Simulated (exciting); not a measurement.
Consider Li2Se, space group Fm-3m.

```xyz
3
Lattice="0.0000 3.0025 3.0025 3.0025 0.0000 3.0025 3.0025 3.0025 0.0000" Properties=species:S:1:pos:R:3 pbc="T T T"
Se    0.0000    0.0000    0.0000
Li    4.5038    4.5038    4.5038
Li    1.5012    1.5012    1.5012
```

Absorber: atom 1, with 8 Li at 2.60 Å (cubic, site symmetry m-3m). Method: exciting, all-electron LAPW+lo, PBE, exchange and screened direct term (singlet BSE), 5×5×5 shifted k points, 21 conduction bands, |G+q| up to 3 bohr⁻¹, full RPA screening with nempty = 44, Lorentzian half width 1.17 eV.

Q: What does the Se K spectrum look like, and is there a bound core exciton?

Bound core exciton? Undecided on this mesh: the first bright state (over 5 % of the brightest) lies at -0.03 eV from the Kohn–Sham onset and at -0.12 eV from the lowest bare transition of its own mesh; weaker or dark states reach down to -0.69 eV. Maxima (height): 2.8 eV (1.00) and 10.0 eV (0.49).

Energy from the Kohn–Sham onset, core level to the lowest empty state found on the meshes used; Im ε in relative units:

| E (eV) | Im ε |
| --- | --- |
| -8.5 | 0.03 |
| -8.0 | 0.03 |
| -7.5 | 0.03 |
| -7.0 | 0.03 |
| -6.5 | 0.04 |
| -6.0 | 0.04 |
| -5.5 | 0.05 |
| -5.0 | 0.05 |
| -4.5 | 0.06 |
| -4.0 | 0.07 |
| -3.5 | 0.08 |
| -3.0 | 0.10 |
| -2.5 | 0.12 |
| -2.0 | 0.16 |
| -1.5 | 0.20 |
| -1.0 | 0.27 |
| -0.5 | 0.38 |
| 0.0 | 0.53 |
| 0.5 | 0.69 |
| 1.0 | 0.79 |
| 1.5 | 0.86 |
| 2.0 | 0.93 |
| 2.5 | 0.99 |
| 3.0 | 1.00 |
| 3.5 | 0.97 |
| 4.0 | 0.91 |
| 4.5 | 0.84 |
| 5.0 | 0.77 |
| 5.5 | 0.70 |
| 6.0 | 0.65 |
| 6.5 | 0.60 |
| 7.0 | 0.54 |
| 7.5 | 0.49 |
| 8.0 | 0.46 |
| 8.5 | 0.45 |
| 9.0 | 0.46 |
| 9.5 | 0.48 |
| 10.0 | 0.49 |
| 10.5 | 0.49 |
| 11.0 | 0.46 |
| 11.5 | 0.42 |
| 12.0 | 0.39 |
| 12.5 | 0.38 |
| 13.0 | 0.37 |
| 13.5 | 0.36 |
| 14.0 | 0.34 |
| 14.5 | 0.32 |
| 15.0 | 0.32 |
| 15.5 | 0.31 |
| 16.0 | 0.31 |
| 16.5 | 0.31 |
| 17.0 | 0.31 |
| 17.5 | 0.31 |
| 18.0 | 0.30 |
| 18.5 | 0.29 |

With 125 k points the binding energies are rough. The kernel cutoff is low for a compact core orbital, so the effect of exchange is a lower bound. The zero comes from the unshifted 4×4×4 ground-state mesh; it is exact only where the band minimum lies on that mesh. The structure is a published determination, not relaxed.

Wall times in the study that this comes from, which may hold more runs than are used here (exciting, PBE, LAPW, Li2Se, 3 atoms), all on 4 MPI ranks of Arm Neoverse V1, shared host:

| run | k-mesh | empty bands | runs | wall time |
| --- | --- | --- | --- | --- |
| SCF | 4×4×4 | – | 2 | 16 to 20 s each |
| core-level BSE | 5×5×5 | 21 | 1 | 20 min |

Each time is that of one step. Some steps read the files of earlier runs, which need not all be listed here.

[Banner, clock and machine lines of the logs are left out without a mark of their own.]

[Logs are printed without paths, hosts, clocks, repeated set-up lines and the standing remarks that a program may print on its own settings, such as how far it seeks lower states.]

[Hosts, paths, dates, database ids (printed as entryN), source tags and the programs' standing remarks are cut or masked in the printed files.]
